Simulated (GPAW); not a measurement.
Te2Mo, treated twice.

The cell holds 3 atoms: 2 Te and 1 Mo. Cell: a = 3.518 Å, b = 3.518 Å, c = 14.600 Å, α = 90.0°, β = 90.0°, γ = 120.0°. It derives from Te2Mo. Vacuum lies along c.

```
Te Mo
1.0
     3.51820    0.00000    0.00000
    -1.75910    3.04685    0.00000
     0.00000    0.00000   14.60000
Te Mo
2 1
Direct
  0.33333 0.66667 0.37653
  0.33333 0.66667 0.62347
  0.66667 0.33333 0.50000
```

 Spin-orbit coupling is left out unless a run names it.

The first (GPAW, one-shot HSE06 on PBE, PAW, 12×12×1 mesh, static) moved the gap on the mesh from 1.13 eV to 1.59 eV.

Q: What gap does the second give (GPAW, G0W0 on PBE, PAW, 12×12×1 mesh, 118 bands, screening to 48 eV, full frequency, Hilbert transform)?

1.83 eV, that is +0.24 eV from the first. The hybrid holds a fixed share of exchange, while G0W0 computes the screening of this system.

These stock PAW sets were not made for GW; the filled d or f shell of Te lies in the frozen core, which bears on start and correction.

In the G0W0 run levels were corrected at 2 k points alone, so a gap called «on the mesh» is the least over those, and an edge elsewhere would be missed.

Measured cost of this study's runs, whether or not they are used above (GPAW, Te2Mo, 3 atoms, k-mesh 12×12×1, cutoff 450 eV), all on 4 MPI ranks of Arm Neoverse V1, shared host:

| run | level | bands | screening cutoff | frequencies | wall time |
| --- | --- | --- | --- | --- | --- |
| SCF | PBE | – | – | – | 11 s |
| states at fixed density | PBE | 264 | – | – | 3 min |
| G0W0 | PBE | 118 | 48 eV | full frequency | 6.5 min |
| hybrid levels | HSE06 on PBE | – | – | – | 6.4 s |

Each time is that of one step. Some steps read the files of earlier runs, which need not all be listed here.

[Paths, hosts, dates, memory and timing lines, banners, echoed tables and standing remarks are left out of the program output.]

[Logs are printed without paths, hosts, clocks, repeated set-up lines and the standing remarks that a program may print on its own settings, such as how far it seeks lower states.]

[Runs of the session that timed out or met a known fault of the program may be left out.]

[Hosts, paths, dates, database ids (printed as entryN), source tags and the programs' standing remarks are cut or masked in the printed files.]
